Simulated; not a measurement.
# Phonons of SnO (Romarchite, P4/nmm) against volume

Wanted: Grüneisen parameters and pressure coefficients of the modes of SnO (Romarchite, P4/nmm).

Program: an electronic-structure code. Level of theory: DFT PBEsol+D3(BJ), scalar-relativistic, plane waves, PAW; PAW set soft_1. Results are calculated unless marked as measured.

## 1. The structure

It takes space group P4/nmm (No. 129, tetragonal). The conventional cell has a = 3.799 Å, b = 3.799 Å, c = 4.841 Å, α = 90.00°, β = 90.00°, γ = 90.00°. Nearest to O lie 4 Sn at 2.22 Å. Nearest to Sn lie 4 O at 2.22 Å. Farther neighbours and most contacts between anions are not listed.

Structure file:

```cif
data_structure
_symmetry_space_group_name_H-M 'P4/nmm:1'
_symmetry_Int_Tables_number 129
_cell_length_a 3.7986
_cell_length_b 3.7986
_cell_length_c 4.8408
_cell_angle_alpha 90.000
_cell_angle_beta 90.000
_cell_angle_gamma 90.000
_cell_volume 69.85
loop_
_atom_site_label
_atom_site_type_symbol
_atom_site_symmetry_multiplicity
_atom_site_Wyckoff_symbol
_atom_site_fract_x
_atom_site_fract_y
_atom_site_fract_z
_atom_site_occupancy
O1 O 2 a 0.00000 0.00000 0.00000 1
Sn1 Sn 2 c 0.50000 0.00000 0.23690 1
```

## 2. Bringing the structure to rest

Harmonic phonons are second derivatives at a point where the forces vanish, and they are wanted at zero stress, so atoms and cell are relaxed first.

input.yaml

```yaml
crystal:
  lattice:
    - [3.7986, 0.0, 0.0]
    - [0.0, 3.7986, 0.0]
    - [0.0, 0.0, 4.8408]
  atoms:
    - { symbol: O, position: [0.0, 0.0, 0.0] }
    - { symbol: O, position: [0.5, 0.5, 0.0] }
    - { symbol: Sn, position: [0.5, 0.0, 0.2369] }
    - { symbol: Sn, position: [0.0, 0.5, 0.7631] }
kpoints:
  mp_grid: { grid: [12, 12, 10] }
hamiltonian:
  xc: pbesol
  dispersion: d3bj
  pseudopotentials: { kind: paw, paw: { folder: soft_1 }, xc_functional: pbe }
scf:
  occupations: { method: gaussian, width: 0.1 }
output:
  forces: true
  stress: true
  eigenvalues: true
  write_density: true
  write_potential: true
  elf: true
  volumetric_format: npy
relax:
  adjacent_minimum: "off"
  f_tol: 0.005
  max_steps: 80
  cell: { stress_tol: 0.05 }
```

The run is started by

```bash
dft run input.yaml --threads 4 --pin off --max-ram 16384MiB --backend cpu --events-out ev --progress --plain --runs-dir out
```

Numbers of over 12 decimals in the logs are rounded to 6 here.

What it wrote:

```text
Engine: dft, aarch64-unknown-linux-gnu
Pseudopotentials: kind: paw
Pseudopotential: O, paw, valence charge 6, recommended cutoff 420 eV (normal), soft_1/O.paw
Pseudopotential: Sn, paw, valence charge 14, recommended cutoff 420 eV (normal), soft_1/Sn.paw
Functional definition: PBEsol
  exchange = pbesol_x
  correlation = pbesol_c
Crystal: 4 atoms, lattice volume = 69.850 Å³
Basis set: ecut = 420 eV, 1361 PW (Γ), exchange–correlation on 54×54×72 points (8 copies of the dense FFT grid, shifted against one another)
Bands: 24, of which v1, the nominal top of the filled ones, is band 20 counted from 1 (19 counted from 0)
Symmetry: 16 space group operations
Space group: P4/nmm (ITA 129), of the structure as read, at distance tolerance 4.1e-5 Å
k-points: 168 of 1440
Non-local potential: O, projectors of the file, l = 0: 2, l = 1: 2, l = 2: 1
Non-local potential: Sn, projectors of the file, l = 0: 2, l = 1: 2, l = 2: 2, l = 3: 1
PAW form: soft (Blöchl's): semilocal exchange-correlation on the pseudo side does not see the compensation charge
PAW frozen core: O, regenerated for the run's functional, and the local potential with it (the file was generated under x = pbe(κ = 0.804, μ = 0.219515), c = pbe(β = 0.066725))
PAW frozen core: Sn, regenerated for the run's functional, and the local potential with it (the file was generated under x = pbe(κ = 0.804, μ = 0.219515), c = pbe(β = 0.066725))
PAW one-centre angular grid: O, 110 points (default); XC on 64 Gauss nodes
PAW one-centre angular grid: Sn, 590 points (default); XC on 64 Gauss nodes
Initial density: superposition of atomic densities (chi_scale 0.1, normalization cell, long waves kept (reshape's long-wave potential 0.16 eV rms))
Initial wavefunctions: pseudopotential atomic-orbital guess
Functional: x = pbesol(κ = 0.804, μ = 0.123457), c = pbesol(β = 0.046)
SCF iter   1: F=—  HF=-13023.057858 eV  |F-HF|=—  |Δ(HF+E_count)|=         —  Δρ=5.23e-2  dr2=2.50e0  ethr=3.10e-3  ⟨swp⟩=5.8  Hψ=18673  notcnv=0
preconditioner: auto → Kerker (q_TF=auto, 2.486 Å⁻¹)  [metal: Δε(μ)=0.021 eV  Ē_g=18.348 eV  σ=0.100 eV  W_gap=0.12  n_scr=18 (ndim 8)  ℏωp=28.1 eV  f_vac=0.000  D(μ)=0.27/eV (n_scr^D=0)]
SCF iter   2: F=—  HF=-13022.643584 eV  |F-HF|=—  |Δ(HF+E_count)|=   4.14e-1  Δρ=2.54e-2  dr2=7.88e-1  ethr=3.10e-3  ⟨swp⟩=3.3  Hψ=9431  notcnv=0
SCF iter   3: F=—  HF=-13022.484965 eV  |F-HF|=—  |Δ(HF+E_count)|=   1.59e-1  Δρ=1.44e-2  dr2=2.41e-1  ethr=1.97e-3  ⟨swp⟩=3.4  Hψ=8127  notcnv=0
SCF iter   4: F=—  HF=-13022.440506 eV  |F-HF|=—  |Δ(HF+E_count)|=   4.45e-2  Δρ=5.15e-3  dr2=2.89e-2  ethr=6.01e-4  ⟨swp⟩=3.0  Hψ=8221  notcnv=0
SCF iter   5: F=—  HF=-13022.436877 eV  |F-HF|=—  |Δ(HF+E_count)|=   3.63e-3  Δρ=1.47e-3  dr2=3.13e-3  ethr=7.22e-5  ⟨swp⟩=1.9  Hψ=6298  notcnv=0
SCF iter   6: F=—  HF=-13022.437147 eV  |F-HF|=—  |Δ(HF+E_count)|=   2.70e-4  Δρ=6.64e-4  dr2=4.91e-4  ethr=7.82e-6  ⟨swp⟩=2.8  Hψ=7314  notcnv=0
SCF iter   7: F=—  HF=-13022.437176 eV  |F-HF|=—  |Δ(HF+E_count)|=   2.91e-5  Δρ=2.18e-4  dr2=4.80e-5  ethr=1.23e-6  ⟨swp⟩=3.0  Hψ=7506  notcnv=0
SCF iter   8: F=—  HF=-13022.437181 eV  |F-HF|=—  |Δ(HF+E_count)|=   4.47e-6  Δρ=7.90e-5  dr2=3.78e-6  ethr=1.20e-7  ⟨swp⟩=2.9  Hψ=7313  notcnv=0
SCF iter   9: F=—  HF=-13022.437181 eV  |F-HF|=—  |Δ(HF+E_count)|=   6.80e-7  Δρ=2.81e-5  dr2=5.05e-7  ethr=9.45e-9  ⟨swp⟩=2.1  Hψ=7260  notcnv=0
SCF iter  10: F=-13022.437181 eV  HF=-13022.437181 eV  |F-HF|=2.46e-9  |Δ(HF+E_count)|=   2.01e-8  Δρ=5.61e-6  dr2=2.24e-8  ethr=2.50e-10  ⟨swp⟩=11.2  Hψ=33326  notcnv=0
SCF 1 converged in 10 iterations: F = -13022.437181 eV  dr2 = 2.24e-8
  greatest PAW one-centre occupation: 0.994 electrons in one spin orbital (limit 2), on the Sn atom at site 3 (counted from 0), in its partial waves of l = 2
relax step   1: F+E_penalty+E_count = -13022.43718145 eV  Δ(F+E_penalty+E_count) = +0.000e0 eV  max|allowed force component| = 1.982e-1 eV/Å  Δτ_max = 0.0000 Å  P = -1.571 GPa  Ω = 69.850 Å³  (10 SCF iters, dr2 threshold 1.00e-7 eV, accepted)
Crystal: 4 atoms, lattice volume = 64.395 Å³
Basis set: ecut = 420 eV, 1239 PW (Γ), exchange–correlation on 54×54×72 points (8 copies of the dense FFT grid, shifted against one another)
Initial density: handed on by an earlier stage of this run
Initial wavefunctions: those handed on with the density
iter 1 solved again at ethr=1.34e-4 eV; its pass at ethr=3.10e-3 eV (dr2=5.38e-2 eV) is discarded
SCF iter   1: F=—  HF=-13022.491693 eV  |F-HF|=—  |Δ(HF+E_count)|=         —  Δρ=9.19e-3  dr2=5.82e-2  ethr=1.34e-4  ⟨swp⟩=2.0  Hψ=22718  notcnv=0
preconditioner: auto → Kerker (q_TF=auto, 2.520 Å⁻¹)  [metal: Δε(μ)=0.018 eV  Ē_g=18.098 eV  σ=0.100 eV  W_gap=0.10  n_scr=18 (ndim 8)  ℏωp=29.3 eV  f_vac=0.002  D(μ)=0.42/eV (n_scr^D=0)]
SCF iter   2: F=—  HF=-13022.481229 eV  |F-HF|=—  |Δ(HF+E_count)|=   1.05e-2  Δρ=4.80e-3  dr2=1.94e-2  ethr=1.34e-4  ⟨swp⟩=1.1  Hψ=4123  notcnv=0
SCF iter   3: F=—  HF=-13022.476650 eV  |F-HF|=—  |Δ(HF+E_count)|=   4.58e-3  Δρ=1.62e-3  dr2=2.93e-3  ethr=4.84e-5  ⟨swp⟩=2.9  Hψ=7574  notcnv=0
SCF iter   4: F=—  HF=-13022.476137 eV  |F-HF|=—  |Δ(HF+E_count)|=   5.13e-4  Δρ=8.29e-4  dr2=4.69e-4  ethr=7.32e-6  ⟨swp⟩=2.4  Hψ=5866  notcnv=0
SCF iter   5: F=—  HF=-13022.476006 eV  |F-HF|=—  |Δ(HF+E_count)|=   1.32e-4  Δρ=2.59e-4  dr2=7.70e-5  ethr=1.17e-6  ⟨swp⟩=2.2  Hψ=5987  notcnv=0
SCF iter   6: F=—  HF=-13022.476002 eV  |F-HF|=—  |Δ(HF+E_count)|=   3.77e-6  Δρ=1.04e-4  dr2=9.39e-6  ethr=1.93e-7  ⟨swp⟩=3.0  Hψ=7382  notcnv=0
SCF iter   7: F=—  HF=-13022.476001 eV  |F-HF|=—  |Δ(HF+E_count)|=   3.94e-7  Δρ=2.91e-5  dr2=6.01e-7  ethr=2.35e-8  ⟨swp⟩=3.0  Hψ=7995  notcnv=0
SCF iter   8: F=-13022.476001 eV  HF=-13022.476001 eV  |F-HF|=1.41e-8  |Δ(HF+E_count)|=   3.34e-8  Δρ=8.85e-6  dr2=5.23e-8  ethr=1.00e-9  ⟨swp⟩=11.5  Hψ=33193  notcnv=0
SCF 2 converged in 8 iterations: F = -13022.476001 eV  dr2 = 5.23e-8
relax step   2: F+E_penalty+E_count = -13022.47600142 eV  Δ(F+E_penalty+E_count) = -3.882e-2 eV  max|allowed force component| = 4.193e-1 eV/Å  Δτ_max = 0.1039 Å  P = -0.652 GPa  Ω = 64.395 Å³  energy of the carried Pulay correction = +7.772e-3 eV  (8 SCF iters, dr2 threshold 4.00e-7 eV, accepted)
Crystal: 4 atoms, lattice volume = 64.183 Å³
iter 1 solved again at ethr=1.32e-5 eV; its pass at ethr=3.10e-3 eV (dr2=5.27e-3 eV) is discarded
SCF iter   1: F=—  HF=-13022.484619 eV  |F-HF|=—  |Δ(HF+E_count)|=         —  Δρ=3.79e-3  dr2=5.38e-3  ethr=1.32e-5  ⟨swp⟩=2.8  Hψ=22506  notcnv=0
preconditioner: auto → Kerker (q_TF=auto, 2.522 Å⁻¹)  [metal: Δε(μ)=0.074 eV  Ē_g=18.322 eV  σ=0.100 eV  W_gap=0.38  n_scr=18 (ndim 8)  ℏωp=29.3 eV  f_vac=0.002  D(μ)=0.48/eV (n_scr^D=0)]
SCF iter   2: F=—  HF=-13022.483444 eV  |F-HF|=—  |Δ(HF+E_count)|=   1.18e-3  Δρ=1.68e-3  dr2=1.31e-3  ethr=1.32e-5  ⟨swp⟩=2.6  Hψ=6871  notcnv=0
SCF iter   3: F=—  HF=-13022.483179 eV  |F-HF|=—  |Δ(HF+E_count)|=   2.64e-4  Δρ=7.23e-4  dr2=3.80e-4  ethr=3.29e-6  ⟨swp⟩=1.8  Hψ=6014  notcnv=0
SCF iter   4: F=—  HF=-13022.483099 eV  |F-HF|=—  |Δ(HF+E_count)|=   8.02e-5  Δρ=2.12e-4  dr2=6.92e-5  ethr=9.50e-7  ⟨swp⟩=2.5  Hψ=7036  notcnv=0
SCF iter   5: F=—  HF=-13022.483088 eV  |F-HF|=—  |Δ(HF+E_count)|=   1.15e-5  Δρ=6.66e-5  dr2=4.17e-6  ethr=1.73e-7  ⟨swp⟩=2.7  Hψ=7286  notcnv=0
SCF iter   6: F=—  HF=-13022.483088 eV  |F-HF|=—  |Δ(HF+E_count)|=   8.15e-7  Δρ=3.26e-5  dr2=8.23e-7  ethr=1.04e-8  ⟨swp⟩=2.2  Hψ=7091  notcnv=0
SCF iter   7: F=-13022.483089 eV  HF=-13022.483089 eV  |F-HF|=1.50e-9  |Δ(HF+E_count)|=   7.54e-8  Δρ=9.38e-6  dr2=8.11e-8  ethr=1.00e-9  ⟨swp⟩=10.6  Hψ=32581  notcnv=0
SCF 3 converged in 7 iterations: F = -13022.483089 eV  dr2 = 8.11e-8
relax step   3: F+E_penalty+E_count = -13022.48308853 eV  Δ(F+E_penalty+E_count) = -7.087e-3 eV  max|allowed force component| = 2.393e-1 eV/Å  Δτ_max = 0.0319 Å  P = +1.828 GPa  Ω = 64.183 Å³  energy of the carried Pulay correction = +8.087e-3 eV  (7 SCF iters, dr2 threshold 4.00e-7 eV, accepted)
[...]
relax step   4: F+E_penalty+E_count = -13022.48834809 eV  Δ(F+E_penalty+E_count) = -5.260e-3 eV  max|allowed force component| = 1.575e-3 eV/Å  Δτ_max = 0.0032 Å  P = +0.143 GPa  Ω = 65.021 Å³  energy of the carried Pulay correction = +6.848e-3 eV  (6 SCF iters, dr2 threshold 4.00e-7 eV, accepted)
[...]
relax step   5: F+E_penalty+E_count = -13022.48876604 eV  Δ(F+E_penalty+E_count) = -4.179e-4 eV  max|allowed force component| = 9.459e-3 eV/Å  Δτ_max = 0.0019 Å  P = +0.004 GPa  Ω = 64.997 Å³  energy of the carried Pulay correction = +6.884e-3 eV  (5 SCF iters, dr2 threshold 2.27e-7 eV, accepted)
[...]
relax step   6: F+E_penalty+E_count = -13022.48876263 eV  Δ(F+E_penalty+E_count) = +3.405e-6 eV  max|allowed force component| = 7.172e-4 eV/Å  Δτ_max = 0.0005 Å  P = +0.002 GPa  Ω = 65.012 Å³  energy of the carried Pulay correction = +6.861e-3 eV  (5 SCF iters, dr2 threshold 9.68e-9 eV, accepted)
[...]
relax step   7: F+E_penalty+E_count = -13022.48467692 eV  Δ(F+E_penalty+E_count) = +4.086e-3 eV  max|allowed force component| = 3.480e-4 eV/Å  Δτ_max = 0.0000 Å  P = -0.123 GPa  Ω = 65.012 Å³  stress off target by 1.72e-1 GPa  SCF on the basis re-selected at this cell (its energy is not comparable with the rows above)  (6 SCF iters)
[...]
relax step   8: F+E_penalty+E_count = -13022.48506456 eV  Δ(F+E_penalty+E_count) = -3.876e-4 eV  max|allowed force component| = 4.092e-4 eV/Å  Δτ_max = 0.0028 Å  P = -0.003 GPa  Ω = 64.815 Å³  energy of the carried Pulay correction = +2.879e-4 eV  (5 SCF iters, dr2 threshold 7.42e-8 eV, accepted)
iter 1 solved again at ethr=1.74e-7 eV; its pass at ethr=3.10e-3 eV (dr2=6.98e-5 eV) is discarded
SCF iter   1: F=—  HF=-13022.484812 eV  |F-HF|=—  |Δ(HF+E_count)|=         —  Δρ=2.23e-5  dr2=1.41e-7  ethr=1.74e-7  ⟨swp⟩=3.4  Hψ=30641  notcnv=0
preconditioner: auto → Kerker (q_TF=auto, 2.517 Å⁻¹)  [metal: Δε(μ)=0.005 eV  Ē_g=18.208 eV  σ=0.100 eV  W_gap=0.03  n_scr=18 (ndim 8)  ℏωp=29.2 eV  f_vac=0.002  D(μ)=0.45/eV (n_scr^D=0)]
SCF iter   2: F=—  HF=-13022.484786 eV  |F-HF|=—  |Δ(HF+E_count)|=   2.59e-5  Δρ=1.06e-5  dr2=3.75e-8  ethr=3.54e-10  ⟨swp⟩=2.8  Hψ=7859  notcnv=0
SCF iter   3: F=—  HF=-13022.484786 eV  |F-HF|=—  |Δ(HF+E_count)|=   1.06e-8  Δρ=4.03e-6  dr2=1.36e-8  ethr=9.38e-11  ⟨swp⟩=1.5  Hψ=4531  notcnv=0
SCF iter   4: F=—  HF=-13022.484786 eV  |F-HF|=—  |Δ(HF+E_count)|=  6.40e-10  Δρ=1.23e-6  dr2=2.35e-9  ethr=3.39e-11  ⟨swp⟩=2.8  Hψ=7034  notcnv=0
SCF iter   5: F=—  HF=-13022.484786 eV  |F-HF|=—  |Δ(HF+E_count)|=  2.84e-10  Δρ=3.32e-7  dr2=1.92e-10  ethr=5.86e-12  ⟨swp⟩=3.0  Hψ=7335  notcnv=0
SCF iter   6: F=-13022.484786 eV  HF=-13022.484786 eV  |F-HF|=0.00e0  |Δ(HF+E_count)|=  4.73e-11  Δρ=1.11e-7  dr2=9.49e-12  ethr=1.00e-12  ⟨swp⟩=7.0  Hψ=20346  notcnv=0
SCF 9 converged in 6 iterations: F = -13022.484786 eV  dr2 = 9.49e-12
relax step   9: F+E_penalty+E_count = -13022.48478621 eV  Δ(F+E_penalty+E_count) = +2.784e-4 eV  max|allowed force component| = 3.491e-4 eV/Å  Δτ_max = 0.0000 Å  P = -0.008 GPa  Ω = 64.815 Å³  stress off target by 1.48e-2 GPa  SCF on the basis re-selected at this cell (its energy is not comparable with the rows above)  (6 SCF iters)
basis re-selected at this cell: Δ(F+E_penalty+E_count) = +2.784e-4 eV, ΔP = -0.005 GPa vs the last step (what re-selecting the basis moved, of the pressure what is left beyond the Pulay correction that the steps carried, after the strain that the cell walked since its last selection, with what the two solves' SCF thresholds leave and, on support functions, any second-order correction that the steps lacked; it is no m [...]
SCF converged after 6 iterations
Free energy (F): -13022.484786 eV
Harris-Foulkes:  -13022.484786 eV  (|F-HF|=0.00e0)
Internal energy: -13022.482520 eV  (E = F + TS)
E sigma→0 (E₀):  -13022.483653 eV
Entropy (-TS):   -0.002266 eV (-0.567 meV/atom)
Fermi energy:    11.055822 eV
--- Per-component energies (eV) ---
  E_band       = -145.582815
  E_kinetic    = 674.228275
  E_local      = -2715.757533  (includes V_loc(G=0)·N_el)
  E_nonlocal   = 399.887874
  E_hartree    = 1286.242766
  E_xc         = -391.696805
  E_vxc        = -343.424926  (∫ρ·V_xc dr)
  E_paw        = -8905.606435  (= ΣΔE_a)
  E_vpaw       = -733.004070  (= ΣTr[D̂ρ^β])
  E_aug_tail   = 0.002047  (compensation charges beyond the density's cutoff)
  E_ewald      = -3369.488286
  E_disp       = -0.934679  (pairwise vdW)
  E_core_change = 0.640255  (= ΣΔE_core)
  E_smearing   = -0.002266  (= −TS)
  E_closure    = 0.000000  (closes the sum)
  Σ components = -13022.484786   (vs F -13022.484786, Δ=0.00e0)
--- Forces (eV/Å), atoms counted from 1 ---
  atom   1  O      0.00000000     0.00000000     0.00000000
  atom   2  O      0.00000000     0.00000000     0.00000000
  atom   3  Sn     0.00000000     0.00000000     0.00034914
  atom   4  Sn     0.00000000     0.00000000    -0.00034914
  max |Σ_I F_I| component: 5.42e-20 eV/Å
--- Stress (GPa, compression-positive) ---
       -0.004025       0.000000       0.000000
        0.000000      -0.004025       0.000000
        0.000000       0.000000      -0.014792
  P = ⅓ Tr σ = -0.0076 GPa (-0.076 kbar)
--- Band table (eV; the first three rows and the last of 168) ---
  k-point 0: bands = [... 16 lower, 7.4316, 7.7801, 7.7801, 11.0907, 13.4908, 15.3779, 15.3779, 16.1458]
  k-point 1: bands = [... 16 lower, 7.4206, 7.7787, 7.7787, 11.0544, 13.2861, 15.0420, 15.0420, 16.1171]
  k-point 2: bands = [... 16 lower, 7.3925, 7.7745, 7.7745, 10.8719, 12.9012, 14.4579, 14.4579, 15.7594]
  k-point 167: bands = [... 16 lower, 7.9635, 7.9635, 8.4586, 8.4586, 13.1846, 13.1846, 15.6352, 15.6352]
--- Relaxed structure (7 steps of the walk, 7 accepted, 2 SCFs on fresh bases) ---
  F+E_penalty+E_count = -13022.48478621 eV   max|allowed force component| = 3.491e-4 eV/Å   (the final SCF, on the basis selected at the relaxed cell)
  cell:  # Å, volume = 64.8153 Å³
    - [3.769307, 0, 0.0]
    - [0, 3.769307, 0.0]
    - [0.0, 0.0, 4.561994]
  atoms:
    - { symbol: O, position: [0, 0, 0] }
    - { symbol: O, position: [0.5, 0.5, 0] }
    - { symbol: Sn, position: [0.5, 0, 0.253281] }
    - { symbol: Sn, position: [0, 0.5, 0.746719] }
```

Run time: 70 s. Hardware: 4 threads of Arm Neoverse N1, shared host; peak memory 0.63 GiB; 4.5 min of CPU time.

Relaxation path:

| step | energy less that of the first step (eV) | largest force component (eV/Å) | pressure (GPa) | volume (Å³) |
| --- | --- | --- | --- | --- |
| 1 | 0.0000 | 0.1982 | -1.57 | 69.85 |
| 2 | -0.0388 | 0.4193 | -0.65 | 64.39 |
| 3 | -0.0459 | 0.2393 | 1.83 | 64.18 |
| 4 | -0.0512 | 0.0016 | 0.14 | 65.02 |
| 5 | -0.0516 | 0.0095 | 0.00 | 65.00 |
| 6 | -0.0516 | 0.0007 | 0.00 | 65.01 |
| 7* | -0.0475 | 0.0003 | -0.12 | 65.01 |
| 8 | -0.0479 | 0.0004 | 0.00 | 64.82 |
| 9* | -0.0476 | 0.0003 | -0.01 | 64.82 |

Relaxation steps marked * repeat the geometry before them on a plane-wave basis chosen anew for their cell, so energy and pressure can jump there.

The run keeps the 16 symmetry operations that it works with, so distortions that break them were not tested.

| conventional cell, symmetrised | before | after | change |
| --- | --- | --- | --- |
| a (Å) | 3.799 | 3.769 | -0.8 % |
| b (Å) | 3.799 | 3.769 | -0.8 % |
| c (Å) | 4.841 | 4.562 | -5.8 % |
| volume (Å³/atom) | 17.46 | 16.20 | -7.2 % |

The atoms that moved most (Å, as changes of fractional coordinates times the final cell):

| atom | dx | dy | dz | length |
| --- | --- | --- | --- | --- |
| Sn4 | 0.000 | 0.000 | -0.075 | 0.075 |
| Sn3 | 0.000 | 0.000 | 0.075 | 0.075 |

Final coordinates:

```xyz
4
Lattice="3.7693 0.0000 0.0000 0.0000 3.7693 0.0000 0.0000 0.0000 4.5620" Properties=species:S:1:pos:R:3 pbc="T T T"
O     0.0000    0.0000    0.0000
O     1.8847    1.8847    0.0000
Sn    1.8847    0.0000    1.1555
Sn    0.0000    1.8847    3.4065
```

This step gave:

```
pressure          : -0.007614 GPa
volume per atom   : 16.20 Å³
gap on the k-mesh : 0 eV
```

Electrostatic potential energy in the ac plane at fractional y = 0.000, with atoms of O and Sn within 0.2 Å of it. With pseudopotentials it is smooth inside the atoms' cores, unlike the true potential.

Ten even steps from '_' (-26 eV) to '@' (14 eV), each cell a mean:
```
____==@@@@@@%%%%%%@@@@%%::__
::--##@@@@@@@@@@@@@@@@@@**--
%%@@@@@@@@@@@@@@@@@@@@@@@@%%
@@@@@@@@@@@@@@@@@@@@@@@@@@@@
@@@@@@@@@@@@@@@@@@@@@@@@@@@@
@@@@@@@@@@@@@@@@@@@@@@@@@@@@
@@@@@@@@@@@@@@@@@@@@@@@@@@@@
@@@@@@@@@@%%####%%%%@@@@@@@@
@@@@@@%%##++----==**%%@@@@@@
@@@@@@##==::----::::++%%@@@@
@@@@%%**::--%%@@##::--##@@@@
@@@@%%++::++@@@@@@--::##%%@@
@@@@%%**::--@@@@##::::##%%@@
==++%%##--..--==--..==####++
____==%%##==::::::++####--__
____::%%%%##******##%%##..__
```
Columns run along a (3.8 Å; values clipped at the 3rd and 97th percentile), rows up along c (4.6 Å). Atoms in or near the plane, at fractional coordinates: O at (0.00, 0.00), Sn at (0.50, 0.25).

Valence density in the ac plane at fractional y = 0.000, with atoms of O and Sn within 0.2 Å of it. It is the smooth field of the valence electrons, not physical close to the nuclei.

Values in e/Å³, 16 rows by 14 columns, each cell a mean:
```
 6  4  2  1  0  0  0  0  0  0  0  1  2  5
 3  2  1  0  0  0  0  0  0  0  0  0  1  2
 1  1  0  0  0  0  0  0  0  0  0  0  0  1
 0  0  0  0  0  0  0  0  0  0  0  0  0  0
 0  0  0  0  0  0  0  0  0  0  0  0  0  0
 0  0  0  0  0  0  0  0  0  0  0  0  0  0
 0  0  0  0  0  0  0  0  0  0  0  0  0  0
 0  0  0  0  0  0  0  0  0  0  0  0  0  0
 0  0  0  0  0  0  1  1  1  0  0  0  0  0
 0  0  0  0  1  2  3  4  3  1  1  0  0  0
 0  0  0  0  1  4  7  9  6  3  1  0  0  0
 0  0  0  0  2  5 10 12  9  4  1  0  0  0
 1  0  0  0  1  4  8 10  7  3  1  0  0  0
 2  1  1  1  1  2  4  5  4  2  1  1  1  1
 5  4  2  1  0  1  1  1  1  0  0  1  2  4
 8  6  2  1  0  0  0  0  0  0  0  1  3  6
```
Columns run along a (3.8 Å), rows up along c (4.6 Å). Atoms in or near the plane, at fractional coordinates: O at (0.00, 0.00), Sn at (0.50, 0.25).

ELF in the ac plane at fractional y = 0.000, with atoms of O and Sn within 0.2 Å of it. It is the smooth field of the valence electrons, not physical close to the nuclei.

Values, 16 rows by 14 columns, each cell a mean:
```
0.56 0.71 0.79 0.63 0.32 0.12 0.08 0.08 0.08 0.15 0.39 0.72 0.79 0.67
0.78 0.79 0.74 0.51 0.24 0.08 0.04 0.04 0.05 0.10 0.29 0.60 0.76 0.79
0.69 0.64 0.51 0.27 0.11 0.04 0.02 0.02 0.03 0.05 0.14 0.35 0.55 0.66
0.36 0.31 0.21 0.10 0.05 0.03 0.03 0.03 0.03 0.03 0.06 0.13 0.24 0.33
0.12 0.10 0.08 0.06 0.06 0.08 0.12 0.13 0.11 0.07 0.05 0.06 0.08 0.11
0.06 0.06 0.06 0.09 0.17 0.31 0.44 0.47 0.41 0.27 0.15 0.08 0.06 0.06
0.06 0.07 0.11 0.22 0.41 0.58 0.67 0.69 0.66 0.54 0.36 0.17 0.09 0.06
0.06 0.09 0.20 0.42 0.56 0.59 0.56 0.55 0.57 0.59 0.55 0.35 0.16 0.08
0.06 0.11 0.27 0.47 0.50 0.46 0.40 0.39 0.42 0.47 0.50 0.42 0.22 0.09
0.06 0.12 0.27 0.39 0.39 0.29 0.16 0.12 0.19 0.33 0.40 0.37 0.23 0.10
0.09 0.12 0.22 0.32 0.30 0.14 0.02 0.01 0.04 0.19 0.32 0.29 0.19 0.11
0.26 0.23 0.20 0.24 0.23 0.07 0.00 0.00 0.01 0.11 0.25 0.22 0.20 0.24
0.61 0.54 0.35 0.22 0.20 0.09 0.01 0.00 0.03 0.13 0.21 0.24 0.40 0.56
0.79 0.78 0.64 0.31 0.21 0.17 0.10 0.08 0.12 0.19 0.21 0.41 0.69 0.78
0.64 0.76 0.80 0.53 0.24 0.19 0.21 0.21 0.21 0.19 0.27 0.65 0.81 0.73
0.36 0.63 0.80 0.65 0.31 0.15 0.16 0.17 0.15 0.17 0.37 0.74 0.79 0.56
```
Columns run along a (3.8 Å), rows up along c (4.6 Å). Atoms in or near the plane, at fractional coordinates: O at (0.00, 0.00), Sn at (0.50, 0.25).

In this step the volume went from 17.46 to 16.20 Å³/atom.

(Part 1 of 3 ends here.)

[Logs are printed without paths, hosts, clocks, repeated set-up lines and the standing remarks that a program may print on its own settings, such as how far it seeks lower states.]

[Hosts, paths, dates, database ids (printed as entryN), source tags and the programs' standing remarks are cut or masked in the printed files.]
